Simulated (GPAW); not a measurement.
Entries from a set of simulations; values are calculated unless marked as measured.

```cif
data_case
_symmetry_space_group_name_H-M 'Fm-3m'
_symmetry_Int_Tables_number 225
_cell_length_a 5.9120
_cell_length_b 5.9120
_cell_length_c 5.9120
_cell_angle_alpha 90.000
_cell_angle_beta 90.000
_cell_angle_gamma 90.000
_cell_volume 206.63
loop_
_atom_site_label
_atom_site_type_symbol
_atom_site_symmetry_multiplicity
_atom_site_Wyckoff_symbol
_atom_site_fract_x
_atom_site_fract_y
_atom_site_fract_z
_atom_site_occupancy
Se1 Se 4 b 0.50000 0.00000 0.00000 1
Ca1 Ca 4 a 0.00000 0.00000 0.00000 1
_calc_subject 'CaSe: optical spectrum from first principles'
_calc_method 'DFT, PBE, plane-wave PAW (GPAW data sets), scalar-relativistic, RPA, optical limit (and 2 further levels or steps)'
_calc_program 'GPAW 26.7.0'
_calc_settings_of_one_run 'response mesh 10×10×10, line width 0.15 eV, local field cutoff 50 eV, cutoff 500 eV, RPA kernel'
_calc_cost '3 runs, 1.8 min in all on 1 thread of Arm Neoverse V1, shared host (the runs of this entry)'
_calc_notes 'The database entry behind the starting cell differs from later determinations by our own check (0.1 to 0.3 % short, probably kX units). Excitons and phonon-assisted transitions are missing; PBE gaps are as a rule too small, which pulls the onset down and ε∞ up. Distinct maxima of Im ε, read by a parabola through the highest points, lie at 4.59 eV (6.3), 5.17 eV (6.2), 5.52 eV (6.4) and 6.29 eV (6.2).'
_calc_electronic_dielectric_constant_eps_infinity_mean_over_x_y_and_z_by_symmetry_where_fewer_were_run_rpa '5.16'
_calc_main_peak_of_im_epsilon_first_axis '5.52 eV'
```

```cif
data_bate
_symmetry_space_group_name_H-M 'Fm-3m'
_symmetry_Int_Tables_number 225
_cell_length_a 6.8200
_cell_length_b 6.8200
_cell_length_c 6.8200
_cell_angle_alpha 90.000
_cell_angle_beta 90.000
_cell_angle_gamma 90.000
_cell_volume 317.21
loop_
_atom_site_label
_atom_site_type_symbol
_atom_site_symmetry_multiplicity
_atom_site_Wyckoff_symbol
_atom_site_fract_x
_atom_site_fract_y
_atom_site_fract_z
_atom_site_occupancy
Ba1 Ba 4 a 0.00000 0.00000 0.00000 1
Te1 Te 4 b 0.50000 0.00000 0.00000 1
_calc_subject 'Dielectric function and optical constants of BaTe'
_calc_method 'DFT, PBE, plane-wave PAW (GPAW data sets), scalar-relativistic, RPA, optical limit'
_calc_program 'GPAW 26.7.0'
_calc_settings 'response mesh 9×9×9, line width 0.15 eV, local field cutoff 50 eV, cutoff 500 eV, RPA kernel'
_calc_cost '1 run, 10 s in all on 1 thread of Arm Neoverse V1, shared host (the runs of this entry)'
_calc_notes 'The database entry behind the starting cell differs from later determinations by our own check (about 2.5 % short). Excitons and phonon-assisted transitions are missing; PBE gaps are as a rule too small, which pulls the onset down and ε∞ up. Distinct maxima of Im ε, read by a parabola through the highest points, lie at 4.56 eV (6.8), 5.05 eV (7.3), 6.06 eV (7.2) and 6.73 eV (5.9). Spin-orbit coupling is left out although heavy atoms are present.'
_calc_electronic_dielectric_constant_eps_infinity_mean_over_x_y_and_z_by_symmetry_where_fewer_were_run_rpa '5.95'
_calc_main_peak_of_im_epsilon_first_axis '5.05 eV'
```

```cif
data_agbr
_symmetry_space_group_name_H-M 'Fm-3m'
_symmetry_Int_Tables_number 225
_cell_length_a 5.7403
_cell_length_b 5.7403
_cell_length_c 5.7403
_cell_angle_alpha 90.000
_cell_angle_beta 90.000
_cell_angle_gamma 90.000
_cell_volume 189.15
loop_
_atom_site_label
_atom_site_type_symbol
_atom_site_symmetry_multiplicity
_atom_site_Wyckoff_symbol
_atom_site_fract_x
_atom_site_fract_y
_atom_site_fract_z
_atom_site_occupancy
Ag1 Ag 4 a 0.00000 0.00000 0.00000 1
Br1 Br 4 b 0.50000 0.00000 0.00000 1
_calc_subject 'Optical response of AgBr'
_calc_method 'DFT, PBE, plane-wave PAW (GPAW data sets), scalar-relativistic, RPA, optical limit (and 2 further levels or steps)'
_calc_program 'GPAW 26.7.0'
_calc_settings_of_one_run 'response mesh 10×10×10, line width 0.15 eV, local field cutoff 50 eV, cutoff 500 eV, RPA kernel'
_calc_cost '3 runs, 96 s in all on 1 thread of Arm Neoverse V1, shared host (the runs of this entry)'
_calc_notes 'The database entry behind the starting cell differs from later determinations by our own check (about 0.6 % short of the room-temperature cell). In this version of GPAW the matrix elements of the optical limit are incomplete, which can lower ε − 1 by up to a tenth where first-row anions or d states rule, and shift it by more in d metals. Excitons and phonon-assisted transitions are missing; PBE gaps are as a rule too small, which pulls the onset down and ε∞ up. Distinct maxima of Im ε, read by a parabola through the highest points, lie at 4.40 eV (11), 6.29 eV (4.4) and 7.88 eV (4.1).'
_calc_electronic_dielectric_constant_eps_infinity_mean_over_x_y_and_z_by_symmetry_where_fewer_were_run_rpa '5.78'
_calc_main_peak_of_im_epsilon_first_axis '4.40 eV'
```

[Machine, clock and banner lines and Python warnings are left out of the logs.]

[Logs are printed without paths, hosts, clocks, repeated set-up lines and the standing remarks that a program may print on its own settings, such as how far it seeks lower states.]

[Hosts, paths, dates, database ids (printed as entryN), source tags and the programs' standing remarks are cut or masked in the printed files.]
